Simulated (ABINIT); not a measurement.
# Beyond one shot: BAs (F-43m), part 3 of 3

Wanted: G0W0 and self-consistent gaps of BAs (F-43m), with the cost of the cycles.

ABINIT 10.8.3; PBE and many-body steps on it, plane waves. Known limits of the many-body steps: not at the basis limit; no spin-orbit coupling; coarse k mesh.

So far. Step 11 (Self-consistent COHSEX, cycle 3): Against the cycle before, the gap moves by +0.002 eV.

## 14. Self-consistent COHSEX, cycle 4

This step: self-consistent COHSEX on PBE, plane waves, norm-conserving pseudopotentials.

run.abi reads:

```
acell 3*1.0 Angstrom
rprim 
  -0.000000000000 2.388500000000 2.388500000000
  2.388500000000 -0.000000000000 2.388500000000
  2.388500000000 2.388500000000 -0.000000000000
ntypat 2
znucl 5 33
natom 2
typat 1 2
xred 
  0.000000000000 0.000000000000 0.000000000000
  0.250000000000 0.250000000000 0.250000000000
pp_dirpath "pseudos"
pseudos "B.upf, As.upf"
ecut 44
ngkpt 4 4 4
nshiftk 1
shiftk 0 0 0
kptopt 1
chksymbreak 0
istwfk *1
occopt 1
irdwfk 1
optdriver 4
nband 74
gwcalctyp 27
ecutsigx 44
symsigma 0
nkptgw 8
kptgw 
  0.0000000000 0.0000000000 0.0000000000
  0.2500000000 0.0000000000 0.0000000000
  0.5000000000 0.0000000000 0.0000000000
  0.2500000000 0.2500000000 0.0000000000
  0.5000000000 0.2500000000 0.0000000000
  -0.2500000000 0.2500000000 0.0000000000
  0.5000000000 0.5000000000 0.0000000000
  -0.2500000000 0.5000000000 0.2500000000
bdgw 
  11 23
  11 23
  11 23
  11 23
  11 23
  11 23
  11 23
  11 23
ecuteps 6
irdscr 1
irdqps 1
rhoqpmix 0.3
indata_prefix "in"
outdata_prefix "out"
tmpdata_prefix "tmp"
```

On the command line:

```sh
$ OMP_NUM_THREADS=1 mpirun -n 4 abinit run.abi > log
```

The log of the run:

```text
.Version 10.8.3 of ABINIT. v10.8.2 released Aug 2026.

 Symmetries : space group F-4 3 m (#216); Bravais cF (face-center cubic)
[... echo of the input left out ...]
== DATASET  1 ==================================================================
-   mpi_nproc: 4, omp_nthreads: 1 (-1 if OMP is not activated)

--- !DatasetInfo
iteration_state: {dtset: 1, }
dimensions: {natom: 2, nkpt: 8, mband: 74, nsppol: 1, nspinor: 1, nspden: 1, mpw: 2637, }
cutoff_energies: {ecut:  44.0, pawecutdg:  -1.0, }
[...]
.  kptgw no:  6; Maximum DeltaE = (   0.008  -0.000) for band index:  6
.  kptgw no:  7; Maximum DeltaE = (  -0.002   0.000) for band index:  8
.  kptgw no:  8; Maximum DeltaE = (   0.046   0.000) for band index:  5

== END DATASET(S) ==============================================================
================================================================================

 -outvars: echo values of variables after computation  --------
           etotal      0.0000000000E+00
            nband          74
             nkpt           8
          spgroup         216
 [... the other variables as echoed above ...]

 Calculation completed.
```

Run time: 35 s. Hardware: 4 MPI ranks of Arm Neoverse V1, shared host; peak memory 0.93 GiB; 2.3 min of CPU time.

Numbers from this step:

- quasiparticle gap on the mesh: 2.798 eV
- gap of the density functional on the mesh: 1.453 eV
- k of the valence top: 0, 0, 0
- k of the conduction bottom: 0.5, 0.5, 0
- least direct quasiparticle gap on the computed points: 4.894 eV

Against the cycle before, the gap moves by −0.025 eV.

## 15. Screening, 4×4×4 mesh, 74 bands, screening to 163.3 eV

This step: RPA screening on PBE, plane waves, norm-conserving pseudopotentials.

run.abi reads:

```
acell 3*1.0 Angstrom
rprim 
  -0.000000000000 2.388500000000 2.388500000000
  2.388500000000 -0.000000000000 2.388500000000
  2.388500000000 2.388500000000 -0.000000000000
ntypat 2
znucl 5 33
natom 2
typat 1 2
xred 
  0.000000000000 0.000000000000 0.000000000000
  0.250000000000 0.250000000000 0.250000000000
pp_dirpath "pseudos"
pseudos "B.upf, As.upf"
ecut 44
ngkpt 4 4 4
nshiftk 1
shiftk 0 0 0
kptopt 1
chksymbreak 0
istwfk *1
occopt 1
irdwfk 1
optdriver 3
nband 74
ecuteps 6
inclvkb 2
awtr 1
symchi 1
gwcalctyp 27
nfreqre 1
nfreqim 0
mbpt_sciss 1.673 eV
nqptdm 1
qptdm 
  0 0 0
indata_prefix "in"
outdata_prefix "out"
tmpdata_prefix "tmp"
```

The log of the run:

```text
.Version 10.8.3 of ABINIT. v10.8.2 released Aug 2026.

 Symmetries : space group F-4 3 m (#216); Bravais cF (face-center cubic)
[... echo of the input left out ...]
== DATASET  1 ==================================================================
-   mpi_nproc: 4, omp_nthreads: 1 (-1 if OMP is not activated)

--- !DatasetInfo
iteration_state: {dtset: 1, }
dimensions: {natom: 2, nkpt: 8, mband: 74, nsppol: 1, nspinor: 1, nspden: 1, mpw: 2637, }
cutoff_energies: {ecut:  44.0, pawecutdg:  -1.0, }
[...]
[... chi0 elements left out ...]
 For q-point:  0.000010 0.000020 0.000030
  dielectric constant =  10.8678
  dielectric constant without local fields =  11.7031

  Average fulfillment of the sum rule on Im[epsilon] for q-point    1 :     41.76  [%]
[... wings left out ...]
== END DATASET(S) ==============================================================
================================================================================

 -outvars: echo values of variables after computation  --------
           etotal      0.0000000000E+00
            nband          74
             nkpt           8
          spgroup         216
 [... the other variables as echoed above ...]

 Calculation completed.
```

It took 3.7 s on 4 MPI ranks; peak memory 0.45 GiB.

This step gave:

```
ε∞ with local fields, on this mesh, along the program's q direction : 10.87
the same without local fields                                       : 11.70
plasma frequency                                                    : 36.27 eV
plane waves in the screening matrix                                 : 137
```

This screening uses the functional's bands under a rigid shift, the mean opening of the cycle before.

## 16. Screening, 4×4×4 mesh, 74 bands, screening to 163.3 eV

This step: RPA screening on PBE from quasiparticle energies and orbitals, plane waves, norm-conserving pseudopotentials.

run.abi: that of step 15 with these lines changed.

```diff
@@ -32,6 +32,12 @@
 nfreqim 0
-mbpt_sciss 1.673 eV
-nqptdm 1
+irdqps 1
+nqptdm 7
 qptdm 
-  0 0 0
+  0.2500000000 0.0000000000 0.0000000000
+  0.5000000000 0.0000000000 0.0000000000
+  0.2500000000 0.2500000000 0.0000000000
+  0.5000000000 0.2500000000 0.0000000000
+  -0.2500000000 0.2500000000 0.0000000000
+  0.5000000000 0.5000000000 0.0000000000
+  -0.2500000000 0.5000000000 0.2500000000
 indata_prefix "in"
```

mrgscr.stdin reads:

```
2
merged
q0_SCR
out_SCR
1
```

On the command line:

```sh
$ OMP_NUM_THREADS=1 mpirun -n 4 abinit run.abi > log; mrgscr < mrgscr.stdin
```

The log of the run:

```text
.Version 10.8.3 of ABINIT. v10.8.2 released Aug 2026.

 Symmetries : space group F-4 3 m (#216); Bravais cF (face-center cubic)
[... echo of the input left out ...]
== DATASET  1 ==================================================================
-   mpi_nproc: 4, omp_nthreads: 1 (-1 if OMP is not activated)

--- !DatasetInfo
iteration_state: {dtset: 1, }
dimensions: {natom: 2, nkpt: 8, mband: 74, nsppol: 1, nspinor: 1, nspden: 1, mpw: 2637, }
cutoff_energies: {ecut:  44.0, pawecutdg:  -1.0, }
[...]
q-point number  1        q = ( 0.250000, 0.000000, 0.000000) [r.l.u.]
--------------------------------------------------------------------------------
[... chi0 elements left out ...]
  Average fulfillment of the sum rule on Im[epsilon] for q-point    2 :     51.33  [%]

--------------------------------------------------------------------------------
  q-point number  2        q = ( 0.500000, 0.000000, 0.000000) [r.l.u.]
--------------------------------------------------------------------------------
[... chi0 elements left out ...]
  Average fulfillment of the sum rule on Im[epsilon] for q-point    3 :     47.15  [%]

 [... 5 further q-points ...]
```

Wall time 10 s (4 MPI ranks); peak memory 0.51 GiB; 40 s of CPU time.

This step gave:

```yaml
plasma_frequency: 36.27 eV
plane_waves_in_the_screening_matrix: 137
```

This screening reads the quasiparticle levels of the cycle before.

## 17. Self-consistent COHSEX, cycle 5

This step: self-consistent COHSEX on PBE, plane waves, norm-conserving pseudopotentials.

run.abi: that of step 16 with these lines changed.

```diff
@@ -23,14 +23,10 @@
 irdwfk 1
-optdriver 3
+optdriver 4
 nband 74
-ecuteps 6
-inclvkb 2
-awtr 1
-symchi 1
 gwcalctyp 27
-nfreqre 1
-nfreqim 0
-irdqps 1
-nqptdm 7
-qptdm 
+ecutsigx 44
+symsigma 0
+nkptgw 8
+kptgw 
+  0.0000000000 0.0000000000 0.0000000000
   0.2500000000 0.0000000000 0.0000000000
@@ -42,2 +38,15 @@
   -0.2500000000 0.5000000000 0.2500000000
+bdgw 
+  11 23
+  11 23
+  11 23
+  11 23
+  11 23
+  11 23
+  11 23
+  11 23
+ecuteps 6
+irdscr 1
+irdqps 1
+rhoqpmix 0.3
 indata_prefix "in"
```

On the command line:

```sh
$ OMP_NUM_THREADS=1 mpirun -n 4 abinit run.abi > log
```

The log of the run:

```text
.Version 10.8.3 of ABINIT. v10.8.2 released Aug 2026.

 Symmetries : space group F-4 3 m (#216); Bravais cF (face-center cubic)
[... echo of the input left out ...]
== DATASET  1 ==================================================================
-   mpi_nproc: 4, omp_nthreads: 1 (-1 if OMP is not activated)

--- !DatasetInfo
iteration_state: {dtset: 1, }
dimensions: {natom: 2, nkpt: 8, mband: 74, nsppol: 1, nspinor: 1, nspden: 1, mpw: 2637, }
cutoff_energies: {ecut:  44.0, pawecutdg:  -1.0, }
[...]
.  kptgw no:  3; Maximum DeltaE = (   0.001  -0.000) for band index:  3
[...]
.  kptgw no:  7; Maximum DeltaE = (  -0.006   0.000) for band index:  8
.  kptgw no:  8; Maximum DeltaE = (  -0.004  -0.000) for band index:  1

== END DATASET(S) ==============================================================
================================================================================

 -outvars: echo values of variables after computation  --------
           etotal      0.0000000000E+00
            nband          74
             nkpt           8
          spgroup         216
 [... the other variables as echoed above ...]

 Calculation completed.
```

Run time: 36 s. Hardware: 4 MPI ranks; peak memory 0.94 GiB.

This step gave:

```
quasiparticle gap on the mesh                         : 2.779 eV
gap of the density functional on the mesh             : 1.453 eV
k of the valence top                                  : 0, 0, 0
k of the conduction bottom                            : 0.5, 0.5, 0
least direct quasiparticle gap on the computed points : 4.879 eV
```

Against the cycle before, the gap moves by −0.019 eV.

## 18. Screening, 4×4×4 mesh, 74 bands, screening to 163.3 eV

This step: RPA screening on PBE, plane waves, norm-conserving pseudopotentials.

run.abi reads:

```
acell 3*1.0 Angstrom
rprim 
  -0.000000000000 2.388500000000 2.388500000000
  2.388500000000 -0.000000000000 2.388500000000
  2.388500000000 2.388500000000 -0.000000000000
ntypat 2
znucl 5 33
natom 2
typat 1 2
xred 
  0.000000000000 0.000000000000 0.000000000000
  0.250000000000 0.250000000000 0.250000000000
pp_dirpath "pseudos"
pseudos "B.upf, As.upf"
ecut 44
ngkpt 4 4 4
nshiftk 1
shiftk 0 0 0
kptopt 1
chksymbreak 0
istwfk *1
occopt 1
irdwfk 1
optdriver 3
nband 74
ecuteps 6
inclvkb 2
awtr 1
symchi 1
gwcalctyp 27
nfreqre 1
nfreqim 0
mbpt_sciss 1.666 eV
nqptdm 1
qptdm 
  0 0 0
indata_prefix "in"
outdata_prefix "out"
tmpdata_prefix "tmp"
```

The log of the run:

```text
.Version 10.8.3 of ABINIT. v10.8.2 released Aug 2026.

 Symmetries : space group F-4 3 m (#216); Bravais cF (face-center cubic)
[... echo of the input left out ...]
== DATASET  1 ==================================================================
-   mpi_nproc: 4, omp_nthreads: 1 (-1 if OMP is not activated)

--- !DatasetInfo
iteration_state: {dtset: 1, }
dimensions: {natom: 2, nkpt: 8, mband: 74, nsppol: 1, nspinor: 1, nspden: 1, mpw: 2637, }
cutoff_energies: {ecut:  44.0, pawecutdg:  -1.0, }
[...]
[... chi0 elements left out ...]
 For q-point:  0.000010 0.000020 0.000030
  dielectric constant =  10.8776
  dielectric constant without local fields =  11.7142

  Average fulfillment of the sum rule on Im[epsilon] for q-point    1 :     41.75  [%]
[... wings left out ...]
== END DATASET(S) ==============================================================
================================================================================

 -outvars: echo values of variables after computation  --------
           etotal      0.0000000000E+00
            nband          74
             nkpt           8
          spgroup         216
 [... the other variables as echoed above ...]

 Calculation completed.
```

It took 3.8 s on 4 MPI ranks; peak memory 0.45 GiB.

This step gave:

```yaml
eps_infinity_with_local_fields_on_this_mesh_along_the_program_s_q_direction: 10.88
the_same_without_local_fields: 11.71
plasma_frequency: 36.27 eV
plane_waves_in_the_screening_matrix: 137
```

This screening uses the functional's bands under a rigid shift, the mean opening of the cycle before.

## 19. Screening, 4×4×4 mesh, 74 bands, screening to 163.3 eV

This step: RPA screening on PBE from quasiparticle energies and orbitals, plane waves, norm-conserving pseudopotentials.

run.abi: that of step 18 with these lines changed.

```diff
@@ -32,6 +32,12 @@
 nfreqim 0
-mbpt_sciss 1.666 eV
-nqptdm 1
+irdqps 1
+nqptdm 7
 qptdm 
-  0 0 0
+  0.2500000000 0.0000000000 0.0000000000
+  0.5000000000 0.0000000000 0.0000000000
+  0.2500000000 0.2500000000 0.0000000000
+  0.5000000000 0.2500000000 0.0000000000
+  -0.2500000000 0.2500000000 0.0000000000
+  0.5000000000 0.5000000000 0.0000000000
+  -0.2500000000 0.5000000000 0.2500000000
 indata_prefix "in"
```

mrgscr.stdin is that of step 16.

On the command line:

```sh
$ OMP_NUM_THREADS=1 mpirun -n 4 abinit run.abi > log; mrgscr < mrgscr.stdin
```

The log of the run:

```text
.Version 10.8.3 of ABINIT. v10.8.2 released Aug 2026.

 Symmetries : space group F-4 3 m (#216); Bravais cF (face-center cubic)
[... echo of the input left out ...]
== DATASET  1 ==================================================================
-   mpi_nproc: 4, omp_nthreads: 1 (-1 if OMP is not activated)

--- !DatasetInfo
iteration_state: {dtset: 1, }
dimensions: {natom: 2, nkpt: 8, mband: 74, nsppol: 1, nspinor: 1, nspden: 1, mpw: 2637, }
cutoff_energies: {ecut:  44.0, pawecutdg:  -1.0, }
[...]
q-point number  1        q = ( 0.250000, 0.000000, 0.000000) [r.l.u.]
--------------------------------------------------------------------------------
[... chi0 elements left out ...]
  Average fulfillment of the sum rule on Im[epsilon] for q-point    2 :     51.33  [%]

--------------------------------------------------------------------------------
  q-point number  2        q = ( 0.500000, 0.000000, 0.000000) [r.l.u.]
--------------------------------------------------------------------------------
[... chi0 elements left out ...]
  Average fulfillment of the sum rule on Im[epsilon] for q-point    3 :     47.15  [%]

 [... 5 further q-points ...]
```

It took 9.7 s on 4 MPI ranks; peak memory 0.51 GiB.

Numbers from this step:

```yaml
plasma_frequency: 36.27 eV
plane_waves_in_the_screening_matrix: 137
```

This screening reads the quasiparticle levels of the cycle before.

## 20. Self-consistent COHSEX, cycle 6

This step: self-consistent COHSEX on PBE, plane waves, norm-conserving pseudopotentials.

run.abi: that of step 19 with these lines changed.

```diff
@@ -23,14 +23,10 @@
 irdwfk 1
-optdriver 3
+optdriver 4
 nband 74
-ecuteps 6
-inclvkb 2
-awtr 1
-symchi 1
 gwcalctyp 27
-nfreqre 1
-nfreqim 0
-irdqps 1
-nqptdm 7
-qptdm 
+ecutsigx 44
+symsigma 0
+nkptgw 8
+kptgw 
+  0.0000000000 0.0000000000 0.0000000000
   0.2500000000 0.0000000000 0.0000000000
@@ -42,2 +38,15 @@
   -0.2500000000 0.5000000000 0.2500000000
+bdgw 
+  11 23
+  11 23
+  11 23
+  11 23
+  11 23
+  11 23
+  11 23
+  11 23
+ecuteps 6
+irdscr 1
+irdqps 1
+rhoqpmix 0.3
 indata_prefix "in"
```

On the command line:

```sh
$ OMP_NUM_THREADS=1 mpirun -n 4 abinit run.abi > log
```

The log of the run:

```text
.Version 10.8.3 of ABINIT. v10.8.2 released Aug 2026.

 Symmetries : space group F-4 3 m (#216); Bravais cF (face-center cubic)
[... echo of the input left out ...]
== DATASET  1 ==================================================================
-   mpi_nproc: 4, omp_nthreads: 1 (-1 if OMP is not activated)

--- !DatasetInfo
iteration_state: {dtset: 1, }
dimensions: {natom: 2, nkpt: 8, mband: 74, nsppol: 1, nspinor: 1, nspden: 1, mpw: 2637, }
cutoff_energies: {ecut:  44.0, pawecutdg:  -1.0, }
[...]
.  kptgw no:  3; Maximum DeltaE = (  -0.003   0.000) for band index:  7
[...]
.  kptgw no:  7; Maximum DeltaE = (  -0.004   0.000) for band index:  8
.  kptgw no:  8; Maximum DeltaE = (   0.001   0.000) for band index: 13

== END DATASET(S) ==============================================================
================================================================================

 -outvars: echo values of variables after computation  --------
           etotal      0.0000000000E+00
            nband          74
             nkpt           8
          spgroup         216
 [... the other variables as echoed above ...]

 Calculation completed.
```

The job ended after 36 s (4 MPI ranks; peak memory 0.93 GiB; 2.4 min of CPU time).

Numbers from this step:

- quasiparticle gap on the mesh: 2.772 eV
- gap of the density functional on the mesh: 1.453 eV
- k of the valence top: 0, 0, 0
- k of the conduction bottom: 0.5, 0.5, 0
- least direct quasiparticle gap on the computed points: 4.874 eV

Against the cycle before, the gap moves by −0.007 eV.

## 21. The runs together

Times are wall times on 4 MPI ranks of Arm Neoverse V1, shared host, good to a factor of about two. A run's time includes the screening step that it read.

| run | mesh | bands | screening cutoff (eV) | DFT gap (eV) | gap on the mesh (eV) | direct (eV) | ε∞ used | time |
| --- | --- | --- | --- | --- | --- | --- | --- | --- |
| G0W0 | 4×4×4 | 74 | 163.3 | 1.453 | 1.912 | 4.108 | 13.98 | 16 s |
| self-consistent COHSEX, cycle 1 | 4×4×4 | 74 | 163.3 | 1.453 | 2.616 | 4.680 | 13.98 | 47 s |
| self-consistent COHSEX, cycle 2 | 4×4×4 | 74 | 163.3 | 1.453 | 2.821 | 4.904 | 11.24 | 48 s |
| self-consistent COHSEX, cycle 3 | 4×4×4 | 74 | 163.3 | 1.453 | 2.823 | 4.914 | 10.90 | 48 s |
| self-consistent COHSEX, cycle 4 | 4×4×4 | 74 | 163.3 | 1.453 | 2.798 | 4.894 | 10.86 | 49 s |
| self-consistent COHSEX, cycle 5 | 4×4×4 | 74 | 163.3 | 1.453 | 2.779 | 4.879 | 10.87 | 49 s |
| self-consistent COHSEX, cycle 6 | 4×4×4 | 74 | 163.3 | 1.453 | 2.772 | 4.874 | 10.88 | 50 s |

## 22. Outcome

| Quantity | Value |
| --- | --- |
| G0W0 | 1.912 eV |
| self-consistent COHSEX, cycle 1 | 2.616 eV |
| self-consistent COHSEX, cycle 2 | 2.821 eV |
| self-consistent COHSEX, cycle 3 | 2.823 eV |
| self-consistent COHSEX, cycle 4 | 2.798 eV |
| self-consistent COHSEX, cycle 5 | 2.779 eV |
| self-consistent COHSEX, cycle 6 | 2.772 eV |
| known limits | not at the basis limit; no spin-orbit coupling; coarse k mesh |

What this shows: Only the bands that the input lists are updated; the others, empty or deep, keep the functional's energies or take a rigid shift. Self-consistent COHSEX ends at 2.77 eV, +0.86 eV from G0W0, after 6 cycles that took 4.7 min beside the first screening; the last moved the gap by 0.007 eV. Against experiment, by self-consistent COHSEX, cycle 6: the gap of 2.77 eV lies +0.95 eV from the measured 1.82 eV (indirect, 300 K, 2019); the direct gap of 4.87 eV lies +0.75 eV from the measured 4.12 eV (direct, 300 K, 2019); the gap of 2.77 eV lies +0.75 eV from the measured 2.02 eV (indirect, 300 K, 2019). An exciton line or allowed optical edge lies below the quasiparticle gap by the binding energy; a forbidden edge can push the onset above it. These are gaps on the mesh, at modest bands and cutoff. The calculation has static nuclei and no excitons; a measured gap holds zero-point and thermal motion, which mostly lowers it. Bands and cutoff are finite, so the gap is not at the basis limit. The miss can reach some tenths of an eV and take either sign; the mesh is an error of its own. A denser mesh or path gives a starting gap of 1.21 eV: the GW mesh misses a band edge, so its gaps are not the fundamental one. The 4×4×4 mesh is coarse for this cell, which bears on the long-range parts of exchange and screening. In the updated screening the q = 0 part is built from Kohn-Sham bands under a rigid shift, the other q from the quasiparticle levels. The many-body steps are scalar-relativistic: spin-orbit coupling is not in them.

[Paths, hosts, dates, memory and timing lines, banners, echoed tables and standing remarks are left out of the program output.]

[Logs are printed without paths, hosts, clocks, repeated set-up lines and the standing remarks that a program may print on its own settings, such as how far it seeks lower states.]

[Runs of the session that timed out or met a known fault of the program may be left out.]

[Hosts, paths, dates, database ids (printed as entryN), source tags and the programs' standing remarks are cut or masked in the printed files.]

[G0W0 gaps are taken among the corrected bands and points alone; a level outside them can change the order at an edge.]

[Where the unnamed code stands beside ABINIT at settings called matched, ABINIT's density can come from a denser mesh and the files from another edition; pairs whose starting gaps differed by over 0.03 eV were left out, so agreement reads better than it is.]
